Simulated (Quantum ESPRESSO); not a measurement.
# PbF2 (Fluorocronite): functionals and potentials for phonons

Aim: how far do the phonons of PbF2 (Fluorocronite) hang on the functional and the potentials?

Method: DFT LDA, scalar-relativistic, plane waves, PseudoDojo norm-conserving pseudopotentials, in Quantum ESPRESSO 7.5.

The database entry behind the starting cell differs from later determinations by our own check (0.1 to 0.3 % short, probably kX units), so it need not match the best structure at ambient conditions.

### 1. Set-up

Symmetry: Fm-3m, No. 225, cubic system. Conventional cell: a = 5.927 Å, b = 5.927 Å, c = 5.927 Å, α = 90.00°, β = 90.00°, γ = 90.00°. Nearest to Pb lie 8 F at 2.57 Å. F has 4 Pb at 2.57 Å nearest. Farther neighbours and most contacts between anions are not listed.

Coordinates:

```cif
data_structure
_symmetry_space_group_name_H-M 'P 1'
_symmetry_Int_Tables_number 1
_cell_length_a 4.1912
_cell_length_b 4.1912
_cell_length_c 4.1912
_cell_angle_alpha 60.000
_cell_angle_beta 60.000
_cell_angle_gamma 60.000
_cell_volume 52.06
loop_
_atom_site_label
_atom_site_type_symbol
_atom_site_fract_x
_atom_site_fract_y
_atom_site_fract_z
_atom_site_occupancy
Pb1 Pb 0.00000 0.00000 0.00000 1
F2 F 0.75000 0.75000 0.75000 1
F3 F 0.25000 0.25000 0.25000 1
```

### 2. A probe with smearing

A cheap run with smearing and empty bands tells whether the crystal has a gap, which decides between fixed occupations and smearing later on.

Contents of probe.in:

```
&CONTROL
  calculation = 'scf'
  prefix      = 'x'
  outdir      = './tmp'
  pseudo_dir  = './pseudo'
  tprnfor     = .true.
  tstress     = .true.
  verbosity   = 'high'
/
&SYSTEM
  ibrav       = 2
  celldm(1)   = 11.20101145
  nat         = 3
  ntyp        = 2
  ecutwfc     = 84.0
  occupations = 'smearing'
  smearing    = 'gaussian'
  degauss     = 0.01
/
&ELECTRONS
  conv_thr         = 1.0d-07
  mixing_beta      = 0.7
  electron_maxstep = 100
/
ATOMIC_SPECIES
 Pb    207.2000  Pb.upf
 F      18.9984  F.upf
ATOMIC_POSITIONS crystal
 Pb     0.000000000   0.000000000   0.000000000
 F      0.750000000   0.750000000   0.750000000
 F      0.250000000   0.250000000   0.250000000
K_POINTS automatic
 6 6 6 0 0 0
```

Run with:

```
$ OMP_NUM_THREADS=1 mpirun -n 4 pw.x -nk 4 -in probe.in > probe.out
```

What it wrote:

```text
[banners, grids, parts of the stress and lines that vanish by symmetry left out]
Program PWSCF v.7.5
     bravais-lattice index     =            2
     lattice parameter (alat)  =      11.2010  a.u.
[...]
kinetic-energy cutoff     =      84.0000  Ry
     charge density cutoff     =     336.0000  Ry
     scf convergence threshold =      1.0E-07
[...]
Exchange-correlation= SLA  PW   NOGX NOGC
                           (   1   4   0   0   0   0   0)
[...]
48 Sym. Ops., with inversion, found
[...]
(     0          1          0      )
                  (     0          0          1      )
[...]
(  0.0000000  1.0000000  0.0000000 )
                  (  0.0000000  0.0000000  1.0000000 )
[...]
(     1          0         -1      )
                  (     0          0         -1      )
[...]
(     0          1         -1      )
                  (     0          1          0      )
[...]
( -1.0000000  0.0000000  0.0000000 )
                  (  0.0000000  1.0000000  0.0000000 )
[...]
number of k points=    16  Gaussian smearing, width (Ry)=  0.0100
[...]
End of self-consistent calculation
[...]
the Fermi energy is     5.4909 ev
!    total energy              =    -238.99816736 Ry
[...]
convergence has been achieved in   8 iterations
[...]
atom    1 type  1   force =     0.00000000    0.00000000   -0.00000000
     atom    2 type  2   force =     0.00000000   -0.00000000    0.00000000
     atom    3 type  2   force =    -0.00000000    0.00000000   -0.00000000
[...]
Total force =     0.000000     Total SCF correction =     0.000000
[...]
total   stress  (Ry/bohr**3)                   (kbar)     P=      -45.40
[...]
XML data file, charge density, pseudopotentials, collected wavefunctions

   JOB DONE.
```

The job ended after 3.3 s (4 MPI ranks of AMD EPYC 9B45 (Zen 5), shared host).

Read from the output:

```
volume per atom   : 17.35 Å³
pressure          : -4.54 GPa
gap on the k-mesh : 4.286 eV
```

A gap of 4.3 eV opens on this mesh, so the crystal is taken as an insulator; the start stands at -4.5 GPa.

### 3. Relaxation

The relaxation runs at a cutoff a fifth above that of the response, since stress converges more slowly with the basis than frequencies do. Forces and stress are brought to rest with tight thresholds.

Contents of relax.in:

```
&CONTROL
  calculation   = 'vc-relax'
  prefix        = 'x'
  outdir        = './tmp'
  pseudo_dir    = './pseudo'
  tprnfor       = .true.
  tstress       = .true.
  forc_conv_thr = 2.0d-05
  etot_conv_thr = 1.0d-07
  nstep         = 40
/
&SYSTEM
  ibrav       = 2
  celldm(1)   = 11.20101145
  nat         = 3
  ntyp        = 2
  ecutwfc     = 101
  occupations = 'fixed'
  nbnd        = 16
/
&ELECTRONS
  conv_thr         = 1.0d-11
  mixing_beta      = 0.7
  electron_maxstep = 100
/
&IONS
/
&CELL
  press_conv_thr = 0.2
/
ATOMIC_SPECIES
 Pb    207.2000  Pb.upf
 F      18.9984  F.upf
ATOMIC_POSITIONS crystal
 Pb     0.000000000   0.000000000   0.000000000
 F      0.750000000   0.750000000   0.750000000
 F      0.250000000   0.250000000   0.250000000
K_POINTS automatic
 6 6 6 0 0 0
```

Run with:

```
$ OMP_NUM_THREADS=1 mpirun -n 4 pw.x -nk 4 -in relax.in > relax.out
```

What it wrote:

```text
[banners, grids, parts of the stress and lines that vanish by symmetry left out]
[banner, memory and clock lines left out]
Program PWSCF v.7.5

[...]
kinetic-energy cutoff     =     101.0000  Ry
     charge density cutoff     =     404.0000  Ry
     scf convergence threshold =      1.0E-11
[...]
energy convergence thresh.=      1.0E-07
     force convergence thresh. =      2.0E-05
     press convergence thresh. =      2.0E-01
     Exchange-correlation= SLA  PW   NOGX NOGC
                           (   1   4   0   0   0   0   0)
[...]
48 Sym. Ops., with inversion, found
[...]
number of k points=    16
[...]
End of self-consistent calculation
[...]
highest occupied, lowest unoccupied level (ev):     4.7813    9.0676
!    total energy              =    -238.99821686 Ry
[...]
convergence has been achieved in  19 iterations
[...]
atom    1 type  1   force =     0.00000000    0.00000000    0.00000000
     atom    2 type  2   force =     0.00000000    0.00000000    0.00000000
     atom    3 type  2   force =     0.00000000    0.00000000   -0.00000000
     Total force =     0.000000     Total SCF correction =     0.000000
[...]
total   stress  (Ry/bohr**3)                   (kbar)     P=      -45.37
[...]
number of bfgs steps    =   0
[...]
CELL_PARAMETERS (alat= 11.20101145)
[...]
ATOMIC_POSITIONS (crystal)
Pb               0.0000000000        0.0000000000        0.0000000000
F                0.7500000000        0.7500000000        0.7500000000
F                0.2500000000        0.2500000000        0.2500000000
[...]
New effective cutoffs (rho, wfc):  410.01  102.57
[...]
End of self-consistent calculation
[...]
highest occupied, lowest unoccupied level (ev):     5.1468    9.4340
!    total energy              =    -239.00027196 Ry
[...]
convergence has been achieved in   7 iterations
[...]
atom    1 type  1   force =     0.00000000    0.00000000   -0.00000000
     atom    2 type  2   force =    -0.00000000    0.00000000    0.00000000
     atom    3 type  2   force =    -0.00000000    0.00000000   -0.00000000
     Total force =     0.000000     Total SCF correction =     0.000000
[...]
total   stress  (Ry/bohr**3)                   (kbar)     P=      -29.21
[...]
number of bfgs steps    =   1
[...]
CELL_PARAMETERS (alat= 11.20101145)
[...]
ATOMIC_POSITIONS (crystal)
Pb              -0.0000000000       -0.0000000000        0.0000000000
[...]
New effective cutoffs (rho, wfc):  419.74  105.01
[...]
End of self-consistent calculation
[...]
highest occupied, lowest unoccupied level (ev):     5.7238   10.0073
!    total energy              =    -239.00152456 Ry
[...]
convergence has been achieved in  10 iterations
[...]
atom    1 type  1   force =     0.00000000    0.00000000    0.00000000
     atom    2 type  2   force =    -0.00000000   -0.00000000    0.00000000
     atom    3 type  2   force =     0.00000000    0.00000000   -0.00000000
     Total force =     0.000000     Total SCF correction =     0.000000
[...]
total   stress  (Ry/bohr**3)                   (kbar)     P=       -0.87
[...]
number of bfgs steps    =   2
[...]
CELL_PARAMETERS (alat= 11.20101145)
[...]
ATOMIC_POSITIONS (crystal)
[...]
New effective cutoffs (rho, wfc):  420.04  105.08
[...]
End of self-consistent calculation
[...]
highest occupied, lowest unoccupied level (ev):     5.7416   10.0249
!    total energy              =    -239.00152553 Ry
[...]
convergence has been achieved in   7 iterations
[...]
atom    1 type  1   force =    -0.00000000   -0.00000000    0.00000000
     atom    2 type  2   force =    -0.00000000   -0.00000000    0.00000000
     atom    3 type  2   force =     0.00000000    0.00000000   -0.00000000
     Total force =     0.000000     Total SCF correction =     0.000000
[...]
total   stress  (Ry/bohr**3)                   (kbar)     P=        0.06
[...]
number of bfgs steps    =   3
[...]
small trust_radius: resetting bfgs history
[...]
CELL_PARAMETERS (alat= 11.20101145)
[...]
ATOMIC_POSITIONS (crystal)
[...]
New effective cutoffs (rho, wfc):  420.03  105.08
[...]
End of self-consistent calculation
[...]
highest occupied, lowest unoccupied level (ev):     5.7411   10.0244
!    total energy              =    -239.00152553 Ry
[...]
convergence has been achieved in   5 iterations
[...]
atom    1 type  1   force =     0.00000000    0.00000000   -0.00000000
     atom    2 type  2   force =     0.00000000    0.00000000    0.00000000
     atom    3 type  2   force =    -0.00000000   -0.00000000   -0.00000000
     Total force =     0.000000     Total SCF correction =     0.000000
[...]
total   stress  (Ry/bohr**3)                   (kbar)     P=        0.03
[...]
bfgs converged in   5 scf cycles and   4 bfgs steps
[...]
End of BFGS Geometry Optimization
     Final enthalpy           =    -239.0015255339 Ry
     File ./tmp/x.bfgs deleted, as requested
[...]
CELL_PARAMETERS (alat= 11.20101145)
[...]
ATOMIC_POSITIONS (crystal)
[...]
F                0.7500000000        0.7500000000        0.7500000000
F                0.2500000000        0.2500000000        0.2500000000
[...]
Final scf calculation at the relaxed structure.
[...]
kinetic-energy cutoff     =     101.0000  Ry
     charge density cutoff     =     404.0000  Ry
     scf convergence threshold =      1.0E-13
[...]
press convergence thresh. =      2.0E-01
     Exchange-correlation= SLA  PW   NOGX NOGC
                           (   1   4   0   0   0   0   0)
[...]
48 Sym. Ops., with inversion, found
[...]
number of k points=    16
[...]
End of self-consistent calculation
[...]
highest occupied, lowest unoccupied level (ev):     5.7411   10.0244
!    total energy              =    -239.00151640 Ry
[...]
convergence has been achieved in  15 iterations
[...]
atom    1 type  1   force =    -0.00000000   -0.00000000    0.00000000
     atom    2 type  2   force =    -0.00000000   -0.00000000    0.00000000
     atom    3 type  2   force =     0.00000000    0.00000000   -0.00000000
     Total force =     0.000000     Total SCF correction =     0.000000
[...]
total   stress  (Ry/bohr**3)                   (kbar)     P=       -0.00
[...]
XML data file, charge density, pseudopotentials, collected wavefunctions
```

It took 19 s on 4 MPI ranks; 74 s of CPU time.

The steps of the relaxation:

```csv
step,energy less that of the first step (eV),largest force (eV/Å),pressure (GPa),volume (Å³)
1,0.0000,0.0000,-4.54,52.06
2,-0.0280,0.0000,-2.92,50.87
3,-0.0450,0.0000,-0.09,49.11
4,-0.0450,0.0000,0.01,49.06
5,-0.0450,0.0000,0.00,49.06
6,-0.0449,0.0000,0.00,49.06
```

```csv
"conventional cell, symmetrised",before,after,change
a (Å),5.927,5.811,-2.0 %
b (Å),5.927,5.811,-2.0 %
c (Å),5.927,5.811,-2.0 %
volume (Å³/atom),17.35,16.35,-5.8 %
```

Final coordinates:

```
CELL_PARAMETERS angstrom
-2.90553 0.00000 2.90553
0.00000 2.90553 2.90553
-2.90553 2.90553 0.00000
ATOMIC_POSITIONS crystal
Pb 0.00000 0.00000 0.00000
F 0.75000 0.75000 0.75000
F 0.25000 0.25000 0.25000
```

The last row of the table of steps is pw.x's closing run on a basis chosen anew for the final cell, so its energy can jump.

This step gave:

- volume per atom: 16.35 Å³
- pressure: 0 GPa
- gap on the k-mesh: 4.283 eV

The volume changes by -5.8 % from the cell with which this run began.

### 4. Ground state

Perturbation theory inherits every error of the wavefunctions, so the threshold is set near the limit of the arithmetic. With a gap, occupations are fixed, which also allows the response to an electric field.

Contents of scf.in:

```
&CONTROL
  calculation = 'scf'
  prefix      = 'x'
  outdir      = './tmp'
  pseudo_dir  = './pseudo'
  tprnfor     = .true.
  tstress     = .true.
/
&SYSTEM
  ibrav       = 2
  celldm(1)   = 10.98130646
  nat         = 3
  ntyp        = 2
  ecutwfc     = 84.0
  occupations = 'fixed'
  nbnd        = 16
/
&ELECTRONS
  conv_thr         = 1.0d-12
  mixing_beta      = 0.7
  electron_maxstep = 100
/
ATOMIC_SPECIES
 Pb    207.2000  Pb.upf
 F      18.9984  F.upf
ATOMIC_POSITIONS crystal
 Pb     0.000000000   0.000000000   0.000000000
 F      0.750000000   0.750000000   0.750000000
 F      0.250000000   0.250000000   0.250000000
K_POINTS automatic
 8 8 8 0 0 0
```

Run with:

```
$ OMP_NUM_THREADS=1 mpirun -n 4 pw.x -nk 4 -in scf.in > scf.out
```

What it wrote:

```text
[banners, grids, parts of the stress and lines that vanish by symmetry left out]
[banner, memory and clock lines left out]
Program PWSCF v.7.5

[...]
kinetic-energy cutoff     =      84.0000  Ry
     charge density cutoff     =     336.0000  Ry
     scf convergence threshold =      1.0E-12
[...]
Exchange-correlation= SLA  PW   NOGX NOGC
                           (   1   4   0   0   0   0   0)
[...]
48 Sym. Ops., with inversion, found
[...]
number of k points=    29
[...]
End of self-consistent calculation
[...]
highest occupied, lowest unoccupied level (ev):     5.7715   10.0244
!    total energy              =    -239.00146687 Ry
[...]
convergence has been achieved in  14 iterations
[...]
atom    1 type  1   force =    -0.00000000    0.00000000   -0.00000000
     atom    2 type  2   force =     0.00000000    0.00000000    0.00000000
     atom    3 type  2   force =     0.00000000    0.00000000    0.00000000
     Total force =     0.000000     Total SCF correction =     0.000000
[...]
total   stress  (Ry/bohr**3)                   (kbar)     P=       -0.06
[...]
XML data file, charge density, pseudopotentials, collected wavefunctions
```

The job ended after 5.9 s (4 MPI ranks; 23 s of CPU time).

Numbers from this step:

```
pressure          : -0.006000 GPa
gap on the k-mesh : 4.253 eV
```

The cell stands at -0.0060 GPa, close enough for phonons.

(Part 1 of 5 ends here.)

[Host names and launcher messages were left out of these logs when they were recorded.]

[Logs are printed without paths, hosts, clocks, repeated set-up lines and the standing remarks that a program may print on its own settings, such as how far it seeks lower states.]

[Hosts, paths, dates, database ids (printed as entryN), source tags and the programs' standing remarks are cut or masked in the printed files.]
